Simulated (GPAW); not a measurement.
# MgO (Periclase): what the settings do to the optical spectrum

Settings are changed, step by step, from a base run on MgO (Periclase). The cell comes from an older database entry, whose edges can differ from later determinations, mostly by under a per cent.

Program: GPAW 26.7.0. Level of theory: DFT, LDA, plane-wave PAW (GPAW data sets), scalar-relativistic, RPA, optical limit. Results are calculated unless marked as measured.

Most raw output is cut from this account.

The database entry behind the starting cell differs from later determinations by our own check (about 0.1 % long), so it need not match the best structure at ambient conditions.

**1. Starting point**

The structure is cubic, space group Fm-3m (No. 225). Conventional cell: a = 4.217 Å, b = 4.217 Å, c = 4.217 Å, α = 90.00°, β = 90.00°, γ = 90.00°. Nearest to Mg lie 6 O at 2.11 Å. O has 6 Mg at 2.11 Å nearest. Farther neighbours and most contacts between anions are not listed.

Coordinates:

```cif
data_structure
_symmetry_space_group_name_H-M 'P 1'
_symmetry_Int_Tables_number 1
_cell_length_a 2.9819
_cell_length_b 2.9819
_cell_length_c 2.9819
_cell_angle_alpha 60.000
_cell_angle_beta 60.000
_cell_angle_gamma 60.000
_cell_volume 18.75
loop_
_atom_site_label
_atom_site_type_symbol
_atom_site_fract_x
_atom_site_fract_y
_atom_site_fract_z
_atom_site_occupancy
Mg1 Mg 0.00000 0.00000 0.00000 1
O2 O 0.50000 0.50000 0.50000 1
```

**2. Bands for the response**

At the fixed density, many empty bands are solved on the mesh of the response, since the spectrum sums over them.

This step: DFT, LDA, plane-wave PAW (GPAW data sets), scalar-relativistic, bands at fixed density (GPAW 26.7.0).

Input file nscf.py:

```python
from ase.dft.bandgap import bandgap
from gpaw import GPAW, FermiDirac

calc = GPAW('gs.gpw').fixed_density(kpts={'size': (14, 14, 14), 'gamma': True}, nbands=31, convergence={'bands': 25},
                                    occupations=FermiDirac(0.001), txt='nscf.txt')
print('gap (eV)', bandgap(calc, output=None)[0])
print('direct gap (eV)', bandgap(calc, direct=True, output=None)[0])
print('top band over the Fermi level (eV)', min(calc.get_eigenvalues(kpt=k)[24] for k in range(len(calc.get_ibz_k_points()))) - calc.get_fermi_level())
calc.write('full.gpw', mode='all')
```

On the command line:

```bash
$ OMP_NUM_THREADS=1 python nscf.py
```

Elapsed: 21 s, on 1 thread of Arm Neoverse V2, shared host; peak memory 0.16 GiB.

This step gave:

| Quantity | Value |
| --- | --- |
| gap on the k-mesh | 4.653 eV |
| direct gap on the mesh | 4.653 eV |

**3. Dielectric function, RPA**

Transitions between filled and empty bands, summed over the zone, give the optical response, so mesh, band count and broadening shape it.

The induced potential is part of this response.

This step: DFT, LDA, plane-wave PAW (GPAW data sets), scalar-relativistic, RPA, optical limit (GPAW 26.7.0).

Input file df.py:

```python
from gpaw.response.df import DielectricFunction

df = DielectricFunction('full.gpw', frequencies={'type': 'nonlinear', 'domega0': 0.03, 'omega2': 8},
                        ecut=50,
                        eta=0.15,
                        nbands=25,
                        txt='df.txt')
for direction in ['x']:
    df.get_dielectric_function(xc='RPA', direction=direction, filename=f'df_{direction}.csv')
```

On the command line:

```bash
$ OMP_NUM_THREADS=1 python df.py
```

Elapsed: 4.5 s, on 1 thread; peak memory 0.2 GiB.

Numbers from this step:

| Property | Result |
| --- | --- |
| electronic dielectric constant ε∞, mean over x, y and z (by symmetry where fewer were run) | 3.121 |
| main peak of Im epsilon, first axis | 10.89 eV |

The Im ε, E ∥ x has structure finer than the step of the table below, so its rows give means over 0.5 eV, whole bins alone (the curve runs from 0 to 14.0 eV). Peaks (eV: height): 5.87: 1.36, 8.77: 3.62, 10.03: 3.30, 10.88: 4.91.

Values under the direct gap are tails of Lorentzian lines. Im ε, E ∥ x against photon energy; means over each step:

| photon energy (eV) | Im ε, E ∥ x |
| --- | --- |
| 0.5 | 0.00330 |
| 1.0 | 0.00678 |
| 1.5 | 0.0106 |
| 2.0 | 0.0152 |
| 2.5 | 0.0209 |
| 3.0 | 0.0288 |
| 3.5 | 0.0413 |
| 4.0 | 0.0668 |
| 4.5 | 0.183 |
| 5.0 | 0.599 |
| 5.5 | 0.822 |
| 6.0 | 1.01 |
| 6.5 | 1.29 |
| 7.0 | 1.33 |
| 7.5 | 1.73 |
| 8.0 | 2.22 |
| 8.5 | 3.13 |
| 9.0 | 3.22 |
| 9.5 | 2.85 |
| 10.0 | 3.04 |
| 10.5 | 3.39 |
| 11.0 | 4.48 |
| 11.5 | 3.04 |
| 12.0 | 2.72 |
| 12.5 | 2.24 |
| 13.0 | 2.00 |
| 13.5 | 1.83 |

**4. Scissors of 0.4 eV**

A scissors shift moves all empty bands up rigidly, as a cheap stand-in for the quasiparticle correction.

df.py, as its differences from that of step 3:

```diff
@@ -6,2 +6,3 @@
                         nbands=25,
+                        eshift=0.4,
                         txt='df.txt')
```

On the command line:

```bash
$ OMP_NUM_THREADS=1 python df.py
```

It took 4.4 s on 1 thread; peak memory 0.2 GiB.

Read-outs, printed or worked out from the files:

- electronic dielectric constant ε∞, mean over x, y and z (by symmetry where fewer were run): 3.046
- main peak of Im epsilon, first axis: 11.30 eV

The Im ε has structure finer than the step of the table below, so its rows give means over 0.25 eV, whole bins alone (the curve runs from 0 to 14.0 eV). Peaks (eV: height): base run 5.867: 1.36, 8.767: 3.62, 10.026: 3.30, 10.881: 4.91; scissors of 0.4 eV 6.282: 1.36, 7.210: 1.65, 9.218: 3.63, 11.328: 4.90.

The runs together. Im ε against photon energy; means over each step:

| photon energy (eV) | base run | scissors of 0.4 eV |
| --- | --- | --- |
| 0.25 | 0.00164 | 0.00142 |
| 0.50 | 0.00329 | 0.00285 |
| 0.75 | 0.00500 | 0.00431 |
| 1.00 | 0.00677 | 0.00583 |
| 1.25 | 0.00863 | 0.00741 |
| 1.50 | 0.0106 | 0.00909 |
| 1.75 | 0.0128 | 0.0109 |
| 2.00 | 0.0152 | 0.0128 |
| 2.25 | 0.0178 | 0.0150 |
| 2.50 | 0.0209 | 0.0174 |
| 2.75 | 0.0245 | 0.0201 |
| 3.00 | 0.0287 | 0.0233 |
| 3.25 | 0.0340 | 0.0270 |
| 3.50 | 0.0409 | 0.0316 |
| 3.75 | 0.0505 | 0.0374 |
| 4.00 | 0.0653 | 0.0452 |
| 4.25 | 0.0934 | 0.0563 |
| 4.50 | 0.174 | 0.0749 |
| 4.75 | 0.329 | 0.116 |
| 5.00 | 0.659 | 0.230 |
| 5.25 | 0.691 | 0.447 |
| 5.50 | 0.827 | 0.716 |
| 5.75 | 1.09 | 0.711 |
| 6.00 | 1.02 | 0.895 |
| 6.25 | 0.874 | 1.21 |
| 6.50 | 1.32 | 0.829 |
| 6.75 | 1.58 | 1.05 |
| 7.00 | 1.20 | 1.45 |
| 7.25 | 1.43 | 1.50 |
| 7.50 | 1.72 | 1.17 |
| 7.75 | 1.94 | 1.58 |
| 8.00 | 2.10 | 1.83 |
| 8.25 | 2.92 | 1.94 |
| 8.50 | 3.00 | 2.42 |
| 8.75 | 3.50 | 3.03 |
| 9.00 | 3.09 | 3.16 |
| 9.25 | 3.13 | 3.44 |
| 9.50 | 2.83 | 3.04 |
| 9.75 | 2.73 | 3.03 |
| 10.00 | 3.19 | 2.73 |
| 10.25 | 2.87 | 2.92 |
| 10.50 | 3.24 | 3.14 |
| 10.75 | 4.56 | 2.80 |
| 11.00 | 4.61 | 3.82 |
| 11.25 | 3.71 | 4.79 |
| 11.50 | 2.99 | 4.25 |
| 11.75 | 2.71 | 3.40 |
| 12.00 | 2.75 | 2.79 |
| 12.25 | 2.55 | 2.76 |
| 12.50 | 2.18 | 2.69 |
| 12.75 | 2.15 | 2.40 |
| 13.00 | 2.04 | 2.13 |
| 13.25 | 1.75 | 2.16 |
| 13.50 | 1.80 | 1.89 |
| 13.75 | 2.03 | 1.75 |

ε∞ goes from 3.12 to 3.05 and the main peak goes from 10.9 to 11.3 eV, at about the same cost with the bands' step included (this step alone took 4.4 s, against 4.5 s).

**5. Scissors of 0.8 eV**

The gap is opened by hand; the transitions move up and the static response falls.

df.py, as its differences from that of step 4:

```diff
@@ -6,3 +6,3 @@
                         nbands=25,
-                        eshift=0.4,
+                        eshift=0.8,
                         txt='df.txt')
```

On the command line:

```bash
$ OMP_NUM_THREADS=1 python df.py
```

The job ended after 4.4 s (1 thread; peak memory 0.2 GiB).

Read-outs, printed or worked out from the files:

- electronic dielectric constant ε∞, mean over x, y and z (by symmetry where fewer were run): 2.977
- main peak of Im epsilon, first axis: 11.69 eV

The Im ε has structure finer than the step of the table below, so its rows give means over 0.5 eV, whole bins alone (the curve runs from 0 to 14.0 eV). Peaks (eV: height): base run 5.87: 1.36, 8.77: 3.62, 10.03: 3.30, 10.88: 4.91; scissors of 0.8 eV 6.66: 1.35, 9.62: 3.63, 10.81: 3.30, 11.71: 4.94.

The runs together. The Im ε by photon energy; means over each step:

```
photon energy (eV)  base run  scissors of 0.8 eV
               0.5   0.00330             0.00249
               1.0   0.00678             0.00508
               1.5    0.0106             0.00789
               2.0    0.0152              0.0111
               2.5    0.0209              0.0148
               3.0    0.0288              0.0195
               3.5    0.0413              0.0257
               4.0    0.0668              0.0347
               4.5     0.183              0.0503
               5.0     0.599              0.0916
               5.5     0.822               0.315
               6.0      1.01               0.706
               6.5      1.29                1.04
               7.0      1.33               0.936
               7.5      1.73                1.47
               8.0      2.22                1.35
               8.5      3.13                1.87
               9.0      3.22                2.68
               9.5      2.85                3.30
              10.0      3.04                3.05
              10.5      3.39                2.81
              11.0      4.48                2.98
              11.5      3.04                4.22
              12.0      2.72                3.91
              12.5      2.24                2.79
              13.0      2.00                2.58
              13.5      1.83                2.15
```

ε∞ goes from 3.12 to 2.98 and the main peak goes from 10.9 to 11.7 eV, at about the same cost with the bands' step included (this step alone took 4.4 s, against 4.5 s).

**6. Scissors of 1.2 eV**

df.py, as its differences from that of step 5:

```diff
@@ -6,3 +6,3 @@
                         nbands=25,
-                        eshift=0.8,
+                        eshift=1.2,
                         txt='df.txt')
```

On the command line:

```bash
$ OMP_NUM_THREADS=1 python df.py
```

Run time: 4.4 s. Hardware: 1 thread; peak memory 0.2 GiB.

This step gave:

* electronic dielectric constant ε∞, mean over x, y and z (by symmetry where fewer were run): 2.913
* main peak of Im epsilon, first axis: 12.09 eV

The Im ε has structure finer than the step of the table below, so its rows give means over 0.5 eV, whole bins alone (the curve runs from 0 to 14.0 eV). Peaks (eV: height): base run 5.87: 1.36, 8.77: 3.62, 10.03: 3.30, 10.88: 4.91; scissors of 1.2 eV 7.10: 1.34, 9.96: 3.61, 12.10: 4.94.

The runs together. Im ε against photon energy; means over each step:

| photon energy (eV) | base run | scissors of 1.2 eV |
| --- | --- | --- |
| 0.5 | 0.00330 | 0.00219 |
| 1.0 | 0.00678 | 0.00446 |
| 1.5 | 0.0106 | 0.00689 |
| 2.0 | 0.0152 | 0.00960 |
| 2.5 | 0.0209 | 0.0127 |
| 3.0 | 0.0288 | 0.0165 |
| 3.5 | 0.0413 | 0.0213 |
| 4.0 | 0.0668 | 0.0279 |
| 4.5 | 0.183 | 0.0377 |
| 5.0 | 0.599 | 0.0557 |
| 5.5 | 0.822 | 0.113 |
| 6.0 | 1.01 | 0.419 |
| 6.5 | 1.29 | 0.736 |
| 7.0 | 1.33 | 1.07 |
| 7.5 | 1.73 | 1.00 |
| 8.0 | 2.22 | 1.44 |
| 8.5 | 3.13 | 1.47 |
| 9.0 | 3.22 | 1.94 |
| 9.5 | 2.85 | 2.85 |
| 10.0 | 3.04 | 3.31 |
| 10.5 | 3.39 | 3.02 |
| 11.0 | 4.48 | 2.89 |
| 11.5 | 3.04 | 2.98 |
| 12.0 | 2.72 | 4.50 |
| 12.5 | 2.24 | 3.58 |
| 13.0 | 2.00 | 2.74 |
| 13.5 | 1.83 | 2.46 |

ε∞ goes from 3.12 to 2.91 and the main peak goes from 10.9 to 12.1 eV, at about the same cost with the bands' step included (this step alone took 4.4 s, against 4.5 s).

**7. Scissors of 1.6 eV**

df.py, as its differences from that of step 6:

```diff
@@ -6,3 +6,3 @@
                         nbands=25,
-                        eshift=1.2,
+                        eshift=1.6,
                         txt='df.txt')
```

On the command line:

```bash
$ OMP_NUM_THREADS=1 python df.py
```

It took 4.4 s on 1 thread; peak memory 0.2 GiB.

Numbers from this step:

| Property | Result |
| --- | --- |
| electronic dielectric constant ε∞, mean over x, y and z (by symmetry where fewer were run) | 2.854 |
| main peak of Im epsilon, first axis | 12.49 eV |

The Im ε has structure finer than the step of the table below, so its rows give means over 0.5 eV, whole bins alone (the curve runs from 0 to 14.0 eV). Peaks (eV: height): base run 5.87: 1.36, 8.77: 3.62, 10.03: 3.30, 10.88: 4.91; scissors of 1.6 eV 7.50: 1.34, 10.38: 3.63, 12.50: 4.94.

The runs together. Im ε against photon energy; means over each step:

| photon energy (eV) | base run | scissors of 1.6 eV |
| --- | --- | --- |
| 0.5 | 0.00330 | 0.00194 |
| 1.0 | 0.00678 | 0.00394 |
| 1.5 | 0.0106 | 0.00608 |
| 2.0 | 0.0152 | 0.00842 |
| 2.5 | 0.0209 | 0.0111 |
| 3.0 | 0.0288 | 0.0142 |
| 3.5 | 0.0413 | 0.0181 |
| 4.0 | 0.0668 | 0.0231 |
| 4.5 | 0.183 | 0.0301 |
| 5.0 | 0.599 | 0.0410 |
| 5.5 | 0.822 | 0.0620 |
| 6.0 | 1.01 | 0.145 |
| 6.5 | 1.29 | 0.519 |
| 7.0 | 1.33 | 0.768 |
| 7.5 | 1.73 | 1.05 |
| 8.0 | 2.22 | 1.13 |
| 8.5 | 3.13 | 1.38 |
| 9.0 | 3.22 | 1.61 |
| 9.5 | 2.85 | 2.06 |
| 10.0 | 3.04 | 3.00 |
| 10.5 | 3.39 | 3.28 |
| 11.0 | 4.48 | 2.96 |
| 11.5 | 3.04 | 2.98 |
| 12.0 | 2.72 | 3.11 |
| 12.5 | 2.24 | 4.59 |
| 13.0 | 2.00 | 3.28 |
| 13.5 | 1.83 | 2.73 |

ε∞ goes from 3.12 to 2.85 and the main peak goes from 10.9 to 12.5 eV, at about the same cost with the bands' step included (this step alone took 4.4 s, against 4.5 s).

**8. Scissors of 2 eV**

df.py, as its differences from that of step 7:

```diff
@@ -6,3 +6,3 @@
                         nbands=25,
-                        eshift=1.6,
+                        eshift=2.0,
                         txt='df.txt')
```

On the command line:

```bash
$ OMP_NUM_THREADS=1 python df.py
```

The job ended after 4.7 s (1 thread; peak memory 0.2 GiB).

Read-outs, printed or worked out from the files:

```
electronic dielectric constant ε∞, mean over x, y and z (by symmetry where fewer were run) : 2.799
main peak of Im epsilon, first axis                                                        : 12.90 eV
```

The Im ε has structure finer than the step of the table below, so its rows give means over 0.25 eV, whole bins alone (the curve runs from 0 to 14.0 eV). Peaks (eV: height): base run 5.867: 1.36, 8.767: 3.62, 10.026: 3.30, 10.881: 4.91; scissors of 2 eV 7.847: 1.32, 10.808: 3.64, 12.023: 3.29, 12.916: 4.91.

The runs together. Table of Im ε by photon energy; means over each step:

| photon energy (eV) | base run | scissors of 2 eV |
| --- | --- | --- |
| 0.25 | 0.00164 | 8.6e-4 |
| 0.50 | 0.00329 | 0.00173 |
| 0.75 | 0.00500 | 0.00261 |
| 1.00 | 0.00677 | 0.00351 |
| 1.25 | 0.00863 | 0.00443 |
| 1.50 | 0.0106 | 0.00538 |
| 1.75 | 0.0128 | 0.00638 |
| 2.00 | 0.0152 | 0.00743 |
| 2.25 | 0.0178 | 0.00854 |
| 2.50 | 0.0209 | 0.00972 |
| 2.75 | 0.0245 | 0.0110 |
| 3.00 | 0.0287 | 0.0124 |
| 3.25 | 0.0340 | 0.0139 |
| 3.50 | 0.0409 | 0.0156 |
| 3.75 | 0.0505 | 0.0174 |
| 4.00 | 0.0653 | 0.0195 |
| 4.25 | 0.0934 | 0.0220 |
| 4.50 | 0.174 | 0.0248 |
| 4.75 | 0.329 | 0.0281 |
| 5.00 | 0.659 | 0.0322 |
| 5.25 | 0.691 | 0.0373 |
| 5.50 | 0.827 | 0.0441 |
| 5.75 | 1.09 | 0.0535 |
| 6.00 | 1.02 | 0.0680 |
| 6.25 | 0.874 | 0.0963 |
| 6.50 | 1.32 | 0.177 |
| 6.75 | 1.58 | 0.330 |
| 7.00 | 1.20 | 0.659 |
| 7.25 | 1.43 | 0.694 |
| 7.50 | 1.72 | 0.825 |
| 7.75 | 1.94 | 1.09 |
| 8.00 | 2.10 | 1.02 |
| 8.25 | 2.92 | 0.879 |
| 8.50 | 3.00 | 1.32 |
| 8.75 | 3.50 | 1.57 |
| 9.00 | 3.09 | 1.22 |
| 9.25 | 3.13 | 1.43 |
| 9.50 | 2.83 | 1.72 |
| 9.75 | 2.73 | 1.94 |
| 10.00 | 3.19 | 2.11 |
| 10.25 | 2.87 | 2.91 |
| 10.50 | 3.24 | 3.01 |
| 10.75 | 4.56 | 3.50 |
| 11.00 | 4.61 | 3.10 |
| 11.25 | 3.71 | 3.12 |
| 11.50 | 2.99 | 2.83 |
| 11.75 | 2.71 | 2.74 |
| 12.00 | 2.75 | 3.18 |
| 12.25 | 2.55 | 2.89 |
| 12.50 | 2.18 | 3.25 |
| 12.75 | 2.15 | 4.55 |
| 13.00 | 2.04 | 4.61 |
| 13.25 | 1.75 | 3.71 |
| 13.50 | 1.80 | 3.00 |
| 13.75 | 2.03 | 2.73 |

ε∞ goes from 3.12 to 2.80 and the main peak goes from 10.9 to 12.9 eV, at about the same cost with the bands' step included (this step alone took 4.7 s, against 4.5 s).

**9. Runs side by side**

Times include the step that made the bands; memory is that of the last step alone.

Times are for 1 thread of Arm Neoverse V2, shared host. The series side by side:

| no. | run | electronic dielectric constant ε∞, mean over x, y and z (by symmetry where fewer were run) | main peak of Im epsilon, first axis (eV) | time | memory (GiB) |
| --- | --- | --- | --- | --- | --- |
| 1 | dielectric function, RPA | 3.121 | 10.89 | 25 s | 0.2 |
| 2 | scissors of 0.4 eV | 3.046 | 11.30 | 25 s | 0.2 |
| 3 | scissors of 0.8 eV | 2.977 | 11.69 | 25 s | 0.2 |
| 4 | scissors of 1.2 eV | 2.913 | 12.09 | 25 s | 0.2 |
| 5 | scissors of 1.6 eV | 2.854 | 12.49 | 25 s | 0.2 |
| 6 | scissors of 2 eV | 2.799 | 12.90 | 25 s | 0.2 |

**10. Summary of results**

```yaml
electronic_dielectric_constant_eps_infinity_mean_over_x_y_and_z_by_symmetry_where_fewer_were_run_rpa: 3.12
main_peak_of_im_epsilon_first_axis: 10.9 eV
```

**Reading.** ε∞ moves most in “scissors of 2 eV” (-10 %), “scissors of 1.6 eV” (-9 %) and “scissors of 1.2 eV” (-7 %). On the mesh the gap is 4.65 eV and the least direct gap 4.65 eV. Across the runs of step 9 the electronic dielectric constant ε∞, mean over x, y and z (by symmetry where fewer were run) runs from 2.80 (scissors of 2 eV) to 3.12 (dielectric function, RPA). Excitons and phonon-assisted transitions are missing; LDA gaps are as a rule too small, which pulls the onset down and ε∞ up. The sum runs over mesh points, so small or evenly spaced maxima can still be ripples of the mesh. In this version of GPAW the matrix elements of the optical limit are incomplete, which can lower ε − 1 by up to a tenth where first-row anions or d states rule, and shift it by more in d metals.

[Machine, clock and banner lines and Python warnings are left out of the logs.]

[Logs are printed without paths, hosts, clocks, repeated set-up lines and the standing remarks that a program may print on its own settings, such as how far it seeks lower states.]

[Hosts, paths, dates, database ids (printed as entryN), source tags and the programs' standing remarks are cut or masked in the printed files.]
